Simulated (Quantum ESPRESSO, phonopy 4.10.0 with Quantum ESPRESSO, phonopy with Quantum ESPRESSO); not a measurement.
# ZrO2 (Cubic zirconia): two roads to the force constants, part 3 of 4

Do displaced supercells give the phonons of ZrO2 (Cubic zirconia) that linear response gives?

Quantum ESPRESSO 7.5; DFT LDA, scalar-relativistic, plane waves, PseudoDojo norm-conserving pseudopotentials.

So far, highest frequency (cm⁻¹): step 7 (interpolated phonon bands) 694. The relaxed cell has a = 5.024 Å (conventional setting).

The database entry behind the starting cell differs from later determinations by our own check (about 0.5 % short), so it need not match the best structure at ambient conditions.

## Step 11: Sum rules set otherwise: a sum rule for molecules or wires on a crystal

This rule also removes rotations, which suits wires and not a crystal; it is tried to see the harm.

File dynmat.in:

```
&INPUT
  fildyn = 'x.dyn1'
  asr    = 'one-dim'
  fileig = 'dynmat.eig'
  lperm  = .true.
/
```

Command:

```bash
$ dynmat.x -in dynmat.in > dynmat.out
```

Log:

```text
[banners, grids, parts of the stress and lines that vanish by symmetry left out]
[banner, memory and clock lines left out]
Program DYNMAT v.7.5

     Reading Dynamical Matrix from file x.dyn1
     ...Force constants read
     ...epsilon and Z* read
asr rotation axis in 1D system=    3
     Acoustic Sum Rule: || Z*(ASR) - Z*(orig)|| =    5.316207E+00
     Acoustic Sum Rule: ||dyn(ASR) - dyn(orig)||=    3.240386E-01
     A direction for q was not specified:TO-LO splitting will be absent

     Polarizability (A^3 units)
     multiply by 0.386081 for Clausius-Mossotti correction
        12.036806    0.000000   -0.000000
        -0.000000   12.036806    0.000000
[...]
IR activities are in (D/A)^2/amu units

# mode   [cm-1]    [THz]      IR
    1     -0.00   -0.0000    0.0000
    2     -0.00   -0.0000    0.0000
[...]
8    582.81   17.4722    0.0000
    9    582.81   17.4722    0.0000

Electronic dielectric permittivity tensor (relative, adimensional)
[...]
... with zone-center polar mode contributions
[...]
-11.441390   25.091336    0.000000
        -0.000000    0.000000   36.532726

[end of the log left out, with the tail of the file of modes that dynmat.x writes under the same name]
```

Wall time 0.58 s (1 thread of AMD EPYC 9R45 (Zen 5), shared host).

The run ended normally, but on settings that are not sound.

The fault: a sum rule for molecules or wires on a crystal; 1 optical mode is projected out to zero frequency, as if it were a rotation, and the static dielectric tensor is spoilt.

For a crystal the rule has to be 'simple' or 'crystal'.

Zone-centre frequencies as printed; negative means imaginary. Modes:

```tsv
mode	frequency (cm⁻¹)
1	0
2	0
3	0
4	0
5	265
6	265
7	446.6
8	582.8
9	582.8
```

## Step 12: The LO-TO splitting (1 0 0)

A longitudinal polar mode sets up a macroscopic field that stiffens it; the term hangs on the direction from which q goes to zero.

File dynmat.in:

```
&INPUT
  fildyn = 'x.dyn1'
  asr    = 'simple'
  fileig = 'dynmat.eig'
  q(1)   = 1.0
  q(2)   = 0.0
  q(3)   = 0.0
/
```

Command:

```bash
$ dynmat.x -in dynmat.in > dynmat.out
```

Log:

```text
[banner, memory and clock lines left out]
Program DYNMAT v.7.5

     Reading Dynamical Matrix from file x.dyn1
     ...Force constants read
     ...epsilon and Z* read

     Polarizability (A^3 units)
     multiply by 0.386081 for Clausius-Mossotti correction
        12.036806    0.000000   -0.000000
        -0.000000   12.036806    0.000000
        -0.000000    0.000000   12.036806

     IR activities are in (D/A)^2/amu units

# mode   [cm-1]    [THz]      IR
    1     -0.00   -0.0000    0.0000
    2      0.00    0.0000    0.0000
    3      0.00    0.0000    0.0000
    4    264.98    7.9440   32.1126
    5    264.98    7.9440   32.1126
    6    582.80   17.4719    0.0000
    7    582.80   17.4719    0.0000
    8    582.80   17.4719    0.0000
    9    666.74   19.9885   32.1126

[end of the log left out, with the tail of the file of modes that dynmat.x writes under the same name]
```

Elapsed: 0.59 s, on 1 thread.

Numbers from this step:

```yaml
highest_mode_moved_by_the_lo_to_term: 666.7 cm⁻¹
```

Zone-centre frequencies as printed; negative means imaginary. Modes:

```tsv
mode	frequency (cm⁻¹)
1	0
2	0
3	0
4	265
5	265
6	582.8
7	582.8
8	582.8
9	666.7
```

The field moves one mode, from 265 to 667 cm⁻¹; the others stay.

## Step 13: The dispersion under another sum rule (asr simple)

The sum rule corrects the force constants themselves, so it can shift branches at any wavevector, low ones most.

File matdyn.in:

```
&INPUT
  asr              = 'simple'
  flfrc            = 'x.fc'
  flfrq            = 'x.freq'
  flvec            = 'x.modes'
  q_in_band_form   = .true.
  q_in_cryst_coord = .true.
/
8
  0.0000000   0.0000000   0.0000000   8  ! GAMMA
  0.0000000   0.5000000   0.5000000   8  ! X
 -0.0000000   0.6250000   0.3750000   1  ! U
 -0.3750000   0.3750000  -0.0000000   8  ! K
  0.0000000   0.0000000   0.0000000   8  ! GAMMA
  0.0000000   0.5000000  -0.0000000   8  ! L
 -0.2500000   0.5000000   0.2500000   8  ! W
  0.0000000   0.5000000   0.5000000   1  ! X
```

Command:

```bash
$ matdyn.x -in matdyn.in > matdyn.out
```

Log:

```text
[banner, memory and clock lines left out]
Program MATDYN v.7.5

 mass for atomic type   1 not given; uses mass from file x.fc
 mass for atomic type   2 not given; uses mass from file x.fc
```

The job ended after 0.62 s (1 thread).

Read from the output:

```yaml
lowest_frequency_on_the_path: -190.6 cm⁻¹
```

At the labelled points the branches move by no more than 0.2 cm⁻¹.

## Step 14: Forces on displaced supercells

Forces on all atoms of a supercell with one atom moved give a row of the force constants; symmetry keeps the number of cells small.

phonopy's generate_displacements, with the cell and distance of the script printed below, gave the displaced supercells; each was written as a pw.x input.

File disp-001.in:

```
&CONTROL
  calculation = 'scf'
  prefix      = 'x'
  outdir      = './tmp'
  pseudo_dir  = './pseudo'
  tprnfor     = .true.
/
&SYSTEM
  ibrav       = 0
  nat         = 24
  ntyp        = 2
  ecutwfc     = 84.0
  occupations = 'fixed'
  nbnd        = 98
/
&ELECTRONS
  conv_thr         = 1.0d-10
  mixing_beta      = 0.7
  electron_maxstep = 100
/
ATOMIC_SPECIES
 Zr     91.2240  Zr.upf
 O      15.9990  O.upf
CELL_PARAMETERS angstrom
    -5.024303329    0.000000000    5.024303329
     0.000000000    5.024303329    5.024303329
    -5.024303329    5.024303329    0.000000000
ATOMIC_POSITIONS crystal
 Zr     0.002814746   0.000000000   0.000000000
 Zr     0.500000000   0.000000000   0.000000000
 Zr     0.000000000   0.500000000   0.000000000
 Zr     0.500000000   0.500000000   0.000000000
 Zr     0.000000000   0.000000000   0.500000000
 Zr     0.500000000   0.000000000   0.500000000
 Zr     0.000000000   0.500000000   0.500000000
 Zr     0.500000000   0.500000000   0.500000000
 O      0.375000000   0.375000000   0.375000000
 O      0.875000000   0.375000000   0.375000000
 O      0.375000000   0.875000000   0.375000000
 O      0.875000000   0.875000000   0.375000000
 O      0.375000000   0.375000000   0.875000000
 O      0.875000000   0.375000000   0.875000000
 O      0.375000000   0.875000000   0.875000000
 O      0.875000000   0.875000000   0.875000000
 O      0.125000000   0.125000000   0.125000000
 O      0.625000000   0.125000000   0.125000000
 O      0.125000000   0.625000000   0.125000000
 O      0.625000000   0.625000000   0.125000000
 O      0.125000000   0.125000000   0.625000000
 O      0.625000000   0.125000000   0.625000000
 O      0.125000000   0.625000000   0.625000000
 O      0.625000000   0.625000000   0.625000000
K_POINTS automatic
 4 4 4 0 0 0
```

Command:

```bash
$ OMP_NUM_THREADS=1 pw.x -in disp-001.in > disp-001.out
```

Log:

```text
[banners, grids, parts of the stress and lines that vanish by symmetry left out]
[banner, memory and clock lines left out]
Program PWSCF v.7.5

[...]
kinetic-energy cutoff     =      84.0000  Ry
     charge density cutoff     =     336.0000  Ry
     scf convergence threshold =      1.0E-10
[...]
Exchange-correlation= SLA  PW   NOGX NOGC
                           (   1   4   0   0   0   0   0)
[...]
4 Sym. Ops. (no inversion) found
[...]
number of k points=    18
[...]
c_bands:  1 eigenvalues not converged
[...]
c_bands:  2 eigenvalues not converged
     c_bands:  2 eigenvalues not converged
     c_bands:  2 eigenvalues not converged
[...]
c_bands:  2 eigenvalues not converged
[...]
c_bands:  1 eigenvalues not converged
[...]
End of self-consistent calculation
[...]
highest occupied, lowest unoccupied level (ev):    12.5055   15.8627
!    total energy              =   -1342.88357169 Ry
[...]
convergence has been achieved in  18 iterations
[...]
atom    1 type  1   force =     0.00848530    0.00000000   -0.00848530
     atom    2 type  1   force =    -0.00505656   -0.00000000    0.00505656
     atom    3 type  1   force =     0.00250045    0.00248452    0.00257132
     atom    4 type  1   force =    -0.00257132   -0.00248452   -0.00250045
     atom    5 type  1   force =    -0.00257132    0.00248452   -0.00250045
     atom    6 type  1   force =     0.00250045   -0.00248452    0.00257132
     atom    7 type  1   force =    -0.00008684   -0.00000000    0.00008684
     atom    8 type  1   force =     0.00017655    0.00000000   -0.00017655
     atom    9 type  2   force =    -0.00005040    0.00057461    0.00005040
     atom   10 type  2   force =    -0.00004033   -0.00058250    0.00004033
     atom   11 type  2   force =     0.00053632   -0.00000768   -0.00053013
     atom   12 type  2   force =    -0.00082692   -0.00000586    0.00085144
     atom   13 type  2   force =     0.00053013   -0.00000768   -0.00053632
     atom   14 type  2   force =    -0.00085144   -0.00000586    0.00082692
     atom   15 type  2   force =    -0.00059029    0.00025977    0.00059029
     atom   16 type  2   force =    -0.00039543   -0.00043058    0.00039543
     atom   17 type  2   force =    -0.00059029   -0.00025977    0.00059029
     atom   18 type  2   force =    -0.00039543    0.00043058    0.00039543
     atom   19 type  2   force =    -0.00082692    0.00000586    0.00085144
     atom   20 type  2   force =     0.00053632    0.00000768   -0.00053013
     atom   21 type  2   force =    -0.00085144    0.00000586    0.00082692
     atom   22 type  2   force =     0.00053013    0.00000768   -0.00053632
     atom   23 type  2   force =    -0.00005040   -0.00057461    0.00005040
     atom   24 type  2   force =    -0.00004033    0.00058250    0.00004033
     Total force =     0.016827     Total SCF correction =     0.000021

     XML data file, charge density, pseudopotentials, collected wavefunctions
```

Elapsed: 17 min, on 1 thread.

Numbers from this step:

- gap on the k-mesh: 3.357 eV

## Step 15: Displaced cells

disp-002.in, as its differences from disp-001.in of step 14:

```diff
@@ -28,3 +28,3 @@
 ATOMIC_POSITIONS crystal
- Zr     0.002814746   0.000000000   0.000000000
+ Zr     0.000000000   0.000000000   0.000000000
  Zr     0.500000000   0.000000000   0.000000000
@@ -36,3 +36,3 @@
  Zr     0.500000000   0.500000000   0.500000000
- O      0.375000000   0.375000000   0.375000000
+ O      0.377814746   0.375000000   0.375000000
  O      0.875000000   0.375000000   0.375000000
```

Command:

```bash
$ OMP_NUM_THREADS=1 pw.x -in disp-002.in > disp-002.out
```

Log:

```text
[banners, grids, parts of the stress and lines that vanish by symmetry left out]
[banner, memory and clock lines left out]
Program PWSCF v.7.5

[...]
kinetic-energy cutoff     =      84.0000  Ry
     charge density cutoff     =     336.0000  Ry
     scf convergence threshold =      1.0E-10
[...]
Exchange-correlation= SLA  PW   NOGX NOGC
                           (   1   4   0   0   0   0   0)
[...]
2 Sym. Ops. (no inversion) found
[...]
number of k points=    24
[...]
c_bands:  2 eigenvalues not converged
     c_bands:  1 eigenvalues not converged
     c_bands:  2 eigenvalues not converged
[...]
c_bands:  1 eigenvalues not converged
[...]
c_bands:  1 eigenvalues not converged
[...]
c_bands:  1 eigenvalues not converged
[...]
End of self-consistent calculation
[...]
atom   11 type  2   force =    -0.00001046    0.00043803    0.00011458
     atom   12 type  2   force =    -0.00010544   -0.00043324    0.00001061
     atom   13 type  2   force =    -0.00011458    0.00043803    0.00001046
     atom   14 type  2   force =    -0.00001061   -0.00043324    0.00010544
     atom   15 type  2   force =     0.00032568   -0.00000214   -0.00032568
     atom   16 type  2   force =    -0.00054865    0.00000265    0.00054865
     atom   17 type  2   force =     0.00009697   -0.00000180   -0.00009697
     atom   18 type  2   force =     0.00043224    0.00002670   -0.00043224
     atom   19 type  2   force =    -0.00247382    0.00003485   -0.00045065
     atom   20 type  2   force =     0.00048392   -0.00003454    0.00253065
     atom   21 type  2   force =     0.00045065    0.00003485    0.00247382
     atom   22 type  2   force =    -0.00253065   -0.00003454   -0.00048392
     atom   23 type  2   force =     0.00050181   -0.00001540   -0.00050181
     atom   24 type  2   force =    -0.00161639    0.00002659    0.00161639
     Total force =     0.012177     Total SCF correction =     0.000010

     XML data file, charge density, pseudopotentials, collected wavefunctions


[key lines of the parts left out:]
!    total energy              =   -1342.88360191 Ry
convergence has been achieved in  18 iterations
```

Run time: 21 min. Hardware: 1 thread.

Numbers from this step:

```
gap on the k-mesh : 3.355 eV
```

## Step 16: Force constants by phonopy

Forces over shifts give the constants, and symmetry fills in the rest; only wavevectors that fit the supercell are exact.

This step: DFT LDA, scalar-relativistic, plane waves, PseudoDojo norm-conserving pseudopotentials (phonopy 4.10.0 with Quantum ESPRESSO 7.5).

File phonons.py:

```python
import numpy as np
from ase.io import read
from phonopy import Phonopy
from phonopy.structure.atoms import PhonopyAtoms

cell = PhonopyAtoms(symbols=['Zr', 'O', 'O'],
                    cell=[[-2.51215166, 0.0, 2.51215166], [0.0, 2.51215166, 2.51215166], [-2.51215166, 2.51215166, 0.0]],
                    scaled_positions=[[0.0, 0.0, 0.0], [0.75, 0.75, 0.75], [0.25, 0.25, 0.25]])
ph = Phonopy(cell, supercell_matrix=np.diag([2, 2, 2]), primitive_matrix=np.eye(3))
ph.generate_displacements(distance=0.02)
n = len(ph.supercells_with_displacements)
print('displaced supercells:', n, 'of', len(ph.supercell), 'atoms')
forces = np.array([read(f'disp-{i + 1:03d}.out', format='espresso-out').get_forces() for i in range(n)])
ph.forces = forces - forces.mean(axis=1, keepdims=True)
ph.produce_force_constants()
ph.symmetrize_force_constants()
ph.run_mesh([2, 2, 2], is_gamma_center=True)
for q, w, f in zip(ph.mesh.qpoints, ph.mesh.weights, ph.mesh.frequencies):
    print('q', np.round(q, 4), 'weight', w, 'THz', np.round(f, 3))
ph.run_mesh([15, 15, 15], is_gamma_center=True)
ph.run_thermal_properties(temperatures=[100, 300, 600, 900], cutoff_frequency=0.05)
for t, F, S, C in zip(*ph.thermal_properties.thermal_properties):
    print(f'T {t:.0f} K  F {F:.3f} kJ/mol  S {S:.3f} J/K/mol  Cv {C:.3f} J/K/mol')
```

Command:

```bash
$ python phonons.py
```

Log:

```text
displaced supercells: 2 of 24 atoms
q [0. 0. 0.] weight 1 THz [-0.    -0.     0.     7.956  7.956  7.956 17.475 17.475 17.475]
q [-0.5  0.   0. ] weight 4 THz [ 3.829  3.829  8.052 12.293 12.293 15.504 15.518 15.518 17.866]
q [-0.5 -0.5  0. ] weight 3 THz [-5.705  4.197  4.197  9.628  9.628 10.8   16.926 16.926 20.823]
T 100 K  F 19.496 kJ/mol  S 10.850 J/K/mol  Cv 19.836 J/K/mol
T 300 K  F 13.088 kJ/mol  S 52.517 J/K/mol  Cv 56.161 J/K/mol
T 600 K  F -9.811 kJ/mol  S 96.520 J/K/mol  Cv 68.787 J/K/mol
T 900 K  F -43.311 kJ/mol  S 125.088 J/K/mol  Cv 71.765 J/K/mol
```

Read from the output:

- share of modes beyond 3i cm⁻¹ on the dense interpolated mesh: 0.0064
- lowest frequency on the path: -190.3 cm⁻¹
- highest optical zone-centre mode (no LO-TO term): 582.9 cm⁻¹
- lowest optical zone-centre mode: 265.4 cm⁻¹
- lowest mode on the q mesh (acoustic ones at the zone centre apart): -190.3 cm⁻¹

[end of part 3 of 4]

[Host names and launcher messages were left out of these logs when they were recorded.]

[Logs are printed without paths, hosts, clocks, repeated set-up lines and the standing remarks that a program may print on its own settings, such as how far it seeks lower states.]

[Hosts, paths, dates, database ids (printed as entryN), source tags and the programs' standing remarks are cut or masked in the printed files.]
